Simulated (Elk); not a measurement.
# Cost against accuracy in the optics of CaF2 (Fluorite)

How far do the settings move the optical read-outs of CaF2 (Fluorite)?

Main program and level: Elk 11.2.3 (patched build); DFT, PBE, all-electron APW+lo, Dirac cores, scalar-relativistic bands, independent-particle optical response without local fields.

## Step 1: The structure

Symmetry: Fm-3m, No. 225, cubic system. Conventional cell: a = 5.462 Å, b = 5.462 Å, c = 5.462 Å, α = 90.00°, β = 90.00°, γ = 90.00°. Ca has 8 F at 2.37 Å nearest. F has 4 Ca at 2.37 Å nearest. Farther neighbours and most contacts between anions are not listed.

## Step 2: Ground state

First the ground state: is it a metal or has it a gap?

This step: DFT, PBE, all-electron APW+lo, Dirac cores, scalar-relativistic bands, ground state (Elk 11.2.3 (patched build)).

File elk.in:

```
tasks
  0
  120

xctype
  20

nempty
  9

lorbcnd
  .true.

rgkmax
  7.0

swidth
  0.0018375

maxscl
  100

epsengy
  1e-05

sppath
  './'

avec
  0.000000000000 5.160842046353 5.160842046353
  5.160842046353 0.000000000000 5.160842046353
  5.160842046353 5.160842046353 0.000000000000

atoms
  2
  'Ca.in'
  1
  0.000000000000 0.000000000000 0.000000000000   0.000 0.000 0.000
  'F.in'
  2
  0.750000000000 0.750000000000 0.750000000000   0.000 0.000 0.000
  0.250000000000 0.250000000000 0.250000000000   0.000 0.000 0.000

ngridk
  9 9 9
```

Started as:

```bash
> OMP_NUM_THREADS=4 elk
```

Numbers of over 12 decimals in the logs are rounded to 6 here.

The program printed:

```text
┌─────────────────────────┐
│ Elk code version 11.2.3 │
└─────────────────────────┘

All units are atomic (Hartree, Bohr, etc.)

┌─────────────────────────────────────────────────┐
│ Ground-state run starting from atomic densities │
└─────────────────────────────────────────────────┘

Lattice vectors :
   0.000000000       5.160842046       5.160842046
   5.160842046       0.000000000       5.160842046
   5.160842046       5.160842046       0.000000000

Reciprocal lattice vectors :
 -0.6087364475      0.6087364475      0.6087364475
[...]
valence                     :    24.00000000
 interstitial                :    1.679811482
 muffin-tins (core leakage)
  species : 1 (Ca)
[...]
species : 2 (F)
   atom 1                    :    9.057117869     ( -0.2954226979E-06)
   atom 2                    :    9.057117869     ( -0.2954226979E-06)
 total in muffin-tins        :    36.32018852
 total calculated charge     :    38.00000267
 total charge                :    38.00000000
 error                       :   0.2667422983E-05

┌──────────────────────────────┐
│ Self-consistent loop stopped │
└──────────────────────────────┘

Wrote STATE.OUT
[key lines of the parts left out:]
total energy                :     -880.43977135851
```

Wall time 7.8 s (4 threads of Arm Neoverse V2, shared host); peak memory 0.1 GiB; 25 s of CPU time.

Numbers from this step:

| Quantity | Value |
| --- | --- |
| total energy | -880.4 Ha |
| Fermi energy | 0.4926 eV |
| DOS at the Fermi level | 2.00e-9 states/eV/cell |
| gap on the k-mesh | 7.359 eV |
| direct gap on the mesh | 7.594 eV |

There is a gap, 7.36 eV on this mesh (points off the mesh can give less), so no carriers' term is needed.

## Step 3: Independent particles

With the density converged, the vertical transitions are summed over the zone.

This step: DFT, PBE, all-electron APW+lo, Dirac cores, scalar-relativistic bands, independent-particle optical response without local fields (Elk 11.2.3 (patched build)).

Edit elk.in of step 2 so:

```diff
@@ -1,4 +1,6 @@
 tasks
-  0
-  120
+  121
+
+optcomp
+  1 1
 
@@ -17,9 +19,7 @@
 swidth
-  0.0018375
+  0.0055124
 
-maxscl
-  100
-
-epsengy
-  1e-05
+wplot
+  400 100 0
+  0.0 0.51449
```

Started as:

```bash
> OMP_NUM_THREADS=4 elk
```

The program printed:

```text
┌─────────────────────────────────┐
│ Elk code version 11.2.3 started │
└─────────────────────────────────┘

Info(readinput): the functional depends on the density's gradient
 muffin-tin radial points multiplied by    2.00000
 (not where nrmtscf is given)

┌────────────────────┐
│ Current task : 121 │
└────────────────────┘

Info(dielectric):
 dielectric tensor written to EPSILON_ij.OUT
 optical conductivity written to SIGMA_ij.OUT
 for components
  i = 1, j = 1

┌──────────────────┐
│ Elk code stopped │
└──────────────────┘
```

Run time: 0.93 s. Hardware: 4 threads; peak memory 0.04 GiB; 3.6 s of CPU time.

Read-outs, printed or worked out from the files:

| Quantity | Value |
| --- | --- |
| electronic dielectric constant ε∞, mean over x, y and z (by symmetry where fewer were run) | 2.217 |

Sum at mesh points, not converged in k; values under the direct gap are tails of Lorentzian lines. Table of Im ε, E ∥ x by photon energy; read off at these points:

| photon energy (eV) | Im ε, E ∥ x |
| --- | --- |
| 0.00 | 0 |
| 0.50 | 0.00106 |
| 1.00 | 0.00214 |
| 1.50 | 0.00328 |
| 2.00 | 0.00450 |
| 2.50 | 0.00585 |
| 3.00 | 0.00738 |
| 3.50 | 0.00915 |
| 4.00 | 0.0113 |
| 4.50 | 0.0138 |
| 5.00 | 0.0171 |
| 5.50 | 0.0215 |
| 6.00 | 0.0277 |
| 6.50 | 0.0372 |
| 7.00 | 0.0553 |
| 7.50 | 0.127 |
| 8.00 | 0.498 |
| 8.50 | 0.515 |
| 9.00 | 0.660 |
| 9.50 | 1.04 |
| 10.00 | 2.54 |
| 10.50 | 4.06 |
| 10.68 | 4.61 |
| 11.00 | 4.17 |
| 11.50 | 2.69 |
| 12.00 | 2.31 |
| 12.50 | 2.20 |
| 13.00 | 1.55 |
| 13.50 | 0.922 |

The Im ε, E ∥ x has its highest peak at 10.7 eV. 

## Step 4: RPA with local fields with scissors of 1.5 eV

The induced potential is part of this response.

This step: DFT, PBE, all-electron APW+lo, Dirac cores, scalar-relativistic bands, RPA, optical limit (Elk 11.2.3 (patched build)).

Edit elk.in of step 3 so:

```diff
@@ -1,3 +1,9 @@
 tasks
-  121
+  320
+
+fxctype
+  1
+
+gmaxrf
+  2.0
 
@@ -25,2 +31,5 @@
 
+scissor
+  0.055124
+
 sppath
```

Started as:

```bash
> OMP_NUM_THREADS=4 elk
```

The program printed:

```text
┌─────────────────────────────────┐
│ Elk code version 11.2.3 started │
└─────────────────────────────────┘

Info(readinput): the functional depends on the density's gradient
 muffin-tin radial points multiplied by    2.00000
 (not where nrmtscf is given)

┌────────────────────┐
│ Current task : 320 │
└────────────────────┘

Info(tddftlr):
 Dielectric tensor written to EPSILON_TDDFT_ij.OUT
 Inverse written to EPSINV_TDDFT_ij.OUT
 Macroscopic part written to EPSM_TDDFT_ij.OUT
 for components
  i = 1, j = 1

 Faraday angle parameters Δδ and Δβ written to FARADAY.OUT
 MOKE Kerr angle written to KERR_TDDFT.OUT
 Magnetic linear dichroism (MLD) spectrum written to MLD.OUT

 Note that the q-vector is zero and therefore the head of the
 tensor is a 3 × 3 matrix and the wings are 3 × ngrf matrices

┌──────────────────┐
│ Elk code stopped │
└──────────────────┘
```

Wall time 75 s (4 threads); peak memory 0.06 GiB; 4.7 min of CPU time.

Numbers from this step:

* electronic dielectric constant ε∞, mean over x, y and z (by symmetry where fewer were run): 2.019

The runs together. The Im ε by photon energy; read off at these points:

| photon energy (eV) | base run | RPA with local fields with scissors of 1.5 eV |
| --- | --- | --- |
| 0.00 | 0 | - |
| 0.50 | 0.00106 | 6.8e-4 |
| 1.00 | 0.00214 | 0.00138 |
| 1.50 | 0.00328 | 0.00210 |
| 2.00 | 0.00450 | 0.00286 |
| 2.50 | 0.00585 | 0.00368 |
| 3.00 | 0.00738 | 0.00458 |
| 3.50 | 0.00915 | 0.00559 |
| 4.00 | 0.0113 | 0.00673 |
| 4.50 | 0.0138 | 0.00805 |
| 5.00 | 0.0171 | 0.00962 |
| 5.50 | 0.0215 | 0.0115 |
| 6.00 | 0.0277 | 0.0139 |
| 6.50 | 0.0372 | 0.0169 |
| 7.00 | 0.0553 | 0.0210 |
| 7.50 | 0.127 | 0.0268 |
| 8.00 | 0.498 | 0.0358 |
| 8.50 | 0.515 | 0.0531 |
| 9.00 | 0.660 | 0.123 |
| 9.50 | 1.04 | 0.490 |
| 10.00 | 2.54 | 0.499 |
| 10.50 | 4.06 | 0.633 |
| 10.68 | 4.61 | 0.694 |
| 11.00 | 4.17 | 0.941 |
| 11.50 | 2.69 | 2.13 |
| 12.00 | 2.31 | 3.71 |
| 12.22 | 2.17 | 4.43 |
| 12.50 | 2.20 | 4.22 |
| 13.00 | 1.55 | 2.71 |
| 13.50 | 0.922 | 2.23 |

ε∞ goes from 2.22 to 2.02, at 9.5 times the base run's time with the bands' step included (this step alone took 75 s, against 0.93 s). Kernel and scissors change together here, so their effects are mixed.

## Step 5: RPA with local fields with scissors of 2 eV

Edit elk.in of step 4 so:

```diff
@@ -32,3 +32,3 @@
 scissor
-  0.055124
+  0.073499
```

Started as:

```bash
> OMP_NUM_THREADS=4 elk
```

The program printed:

```text
┌─────────────────────────────────┐
│ Elk code version 11.2.3 started │
└─────────────────────────────────┘

Info(readinput): the functional depends on the density's gradient
 muffin-tin radial points multiplied by    2.00000
 (not where nrmtscf is given)

┌────────────────────┐
│ Current task : 320 │
└────────────────────┘

Info(tddftlr):
 Dielectric tensor written to EPSILON_TDDFT_ij.OUT
 Inverse written to EPSINV_TDDFT_ij.OUT
 Macroscopic part written to EPSM_TDDFT_ij.OUT
 for components
  i = 1, j = 1

 Faraday angle parameters Δδ and Δβ written to FARADAY.OUT
 MOKE Kerr angle written to KERR_TDDFT.OUT
 Magnetic linear dichroism (MLD) spectrum written to MLD.OUT

 Note that the q-vector is zero and therefore the head of the
 tensor is a 3 × 3 matrix and the wings are 3 × ngrf matrices

┌──────────────────┐
│ Elk code stopped │
└──────────────────┘
```

Elapsed: 74 s, on 4 threads; peak memory 0.06 GiB; 4.7 min of CPU time.

Numbers from this step:

- electronic dielectric constant ε∞, mean over x, y and z (by symmetry where fewer were run): 1.989

The runs together. The Im ε by photon energy; read off at these points:

| photon energy (eV) | base run | RPA with local fields with scissors of 2 eV |
| --- | --- | --- |
| 0.00 | 0 | - |
| 0.50 | 0.00106 | 6.1e-4 |
| 1.00 | 0.00214 | 0.00123 |
| 1.50 | 0.00328 | 0.00187 |
| 2.00 | 0.00450 | 0.00255 |
| 2.50 | 0.00585 | 0.00327 |
| 3.00 | 0.00738 | 0.00406 |
| 3.50 | 0.00915 | 0.00492 |
| 4.00 | 0.0113 | 0.00590 |
| 4.50 | 0.0138 | 0.00702 |
| 5.00 | 0.0171 | 0.00832 |
| 5.50 | 0.0215 | 0.00987 |
| 6.00 | 0.0277 | 0.0117 |
| 6.50 | 0.0372 | 0.0141 |
| 7.00 | 0.0553 | 0.0171 |
| 7.50 | 0.127 | 0.0212 |
| 8.00 | 0.498 | 0.0270 |
| 8.50 | 0.515 | 0.0360 |
| 9.00 | 0.660 | 0.0533 |
| 9.50 | 1.04 | 0.123 |
| 10.00 | 2.54 | 0.490 |
| 10.50 | 4.06 | 0.497 |
| 10.68 | 4.61 | 0.747 |
| 11.00 | 4.17 | 0.634 |
| 11.50 | 2.69 | 0.941 |
| 12.00 | 2.31 | 2.13 |
| 12.50 | 2.20 | 3.71 |
| 12.70 | 2.11 | 4.43 |
| 13.00 | 1.55 | 4.22 |
| 13.50 | 0.922 | 2.71 |

ε∞ goes from 2.22 to 1.99, at 9.5 times the base run's time with the bands' step included (this step alone took 74 s, against 0.93 s). Kernel and scissors change together here, so their effects are mixed.

## Step 6: RPA with local fields with scissors of 3 eV

Edit elk.in of step 5 so:

```diff
@@ -32,3 +32,3 @@
 scissor
-  0.073499
+  0.110248
```

Started as:

```bash
> OMP_NUM_THREADS=4 elk
```

The program printed:

```text
┌─────────────────────────────────┐
│ Elk code version 11.2.3 started │
└─────────────────────────────────┘

Info(readinput): the functional depends on the density's gradient
 muffin-tin radial points multiplied by    2.00000
 (not where nrmtscf is given)

┌────────────────────┐
│ Current task : 320 │
└────────────────────┘

Info(tddftlr):
 Dielectric tensor written to EPSILON_TDDFT_ij.OUT
 Inverse written to EPSINV_TDDFT_ij.OUT
 Macroscopic part written to EPSM_TDDFT_ij.OUT
 for components
  i = 1, j = 1

 Faraday angle parameters Δδ and Δβ written to FARADAY.OUT
 MOKE Kerr angle written to KERR_TDDFT.OUT
 Magnetic linear dichroism (MLD) spectrum written to MLD.OUT

 Note that the q-vector is zero and therefore the head of the
 tensor is a 3 × 3 matrix and the wings are 3 × ngrf matrices

┌──────────────────┐
│ Elk code stopped │
└──────────────────┘
```

Elapsed: 75 s, on 4 threads; peak memory 0.06 GiB.

Numbers from this step:

| Property | Result |
| --- | --- |
| electronic dielectric constant ε∞, mean over x, y and z (by symmetry where fewer were run) | 1.934 |

The runs together. The Im ε by photon energy; read off at these points:

| photon energy (eV) | base run | RPA with local fields with scissors of 3 eV |
| --- | --- | --- |
| 0.00 | 0 | - |
| 0.50 | 0.00106 | 4.9e-4 |
| 1.00 | 0.00214 | 1.0e-3 |
| 1.50 | 0.00328 | 0.00151 |
| 2.00 | 0.00450 | 0.00205 |
| 2.50 | 0.00585 | 0.00262 |
| 3.00 | 0.00738 | 0.00323 |
| 3.50 | 0.00915 | 0.00390 |
| 4.00 | 0.0113 | 0.00463 |
| 4.50 | 0.0138 | 0.00546 |
| 5.00 | 0.0171 | 0.00639 |
| 5.50 | 0.0215 | 0.00748 |
| 6.00 | 0.0277 | 0.00875 |
| 6.50 | 0.0372 | 0.0103 |
| 7.00 | 0.0553 | 0.0121 |
| 7.50 | 0.127 | 0.0144 |
| 8.00 | 0.498 | 0.0175 |
| 8.50 | 0.515 | 0.0215 |
| 9.00 | 0.660 | 0.0273 |
| 9.50 | 1.04 | 0.0363 |
| 10.00 | 2.54 | 0.0536 |
| 10.50 | 4.06 | 0.123 |
| 10.68 | 4.61 | 0.176 |
| 11.00 | 4.17 | 0.490 |
| 11.50 | 2.69 | 0.499 |
| 12.00 | 2.31 | 0.634 |
| 12.50 | 2.20 | 0.942 |
| 13.00 | 1.55 | 2.13 |
| 13.50 | 0.922 | 3.71 |
| 13.72 | 0.746 | 4.43 |

ε∞ goes from 2.22 to 1.93, at 9.5 times the base run's time with the bands' step included (this step alone took 75 s, against 0.93 s). Kernel and scissors change together here, so their effects are mixed.

## Step 7: The ladder

Times include the step that made the bands; memory is that of the last step alone.

Times are for 4 threads of Arm Neoverse V2, shared host. The runs compared:

| no. | run | electronic dielectric constant ε∞, mean over x, y and z (by symmetry where fewer were run) | time | memory (GiB) |
| --- | --- | --- | --- | --- |
| 1 | independent particles | 2.217 | 8.7 s | 0.04 |
| 2 | RPA with local fields with scissors of 1.5 eV | 2.019 | 83 s | 0.06 |
| 3 | RPA with local fields with scissors of 2 eV | 1.989 | 82 s | 0.06 |
| 4 | RPA with local fields with scissors of 3 eV | 1.934 | 82 s | 0.06 |

## Step 8: What came out

```yaml
electronic_dielectric_constant_eps_infinity_mean_over_x_y_and_z_by_symmetry_where_fewer_were_run_independent_particles: 2.22
```

ε∞ moves most in “RPA with local fields with scissors of 3 eV” (-13 %), “RPA with local fields with scissors of 2 eV” (-10 %) and “RPA with local fields with scissors of 1.5 eV” (-9 %). On the mesh the gap is 7.36 eV and the least direct gap 7.59 eV, so on this mesh the band edges lie at different points. Across the runs of step 7 the electronic dielectric constant ε∞, mean over x, y and z (by symmetry where fewer were run) runs from 1.93 (RPA with local fields with scissors of 3 eV) to 2.22 (independent particles), while the wall time spans a factor of 9.5. In the base spectrum excitons and phonon-assisted transitions are missing, and so are local fields; PBE gaps are as a rule too small, which pulls the onset down and ε∞ up. In the base run the sum runs over mesh points 0.22 Å⁻¹ apart with no interpolation, so peaks are partly noise of the mesh and static values carry its error.

[Machine, clock and banner lines and Python warnings are left out of the logs.]

[Logs are printed without paths, hosts, clocks, repeated set-up lines and the standing remarks that a program may print on its own settings, such as how far it seeks lower states.]

[Hosts, paths, dates, database ids (printed as entryN), source tags and the programs' standing remarks are cut or masked in the printed files.]
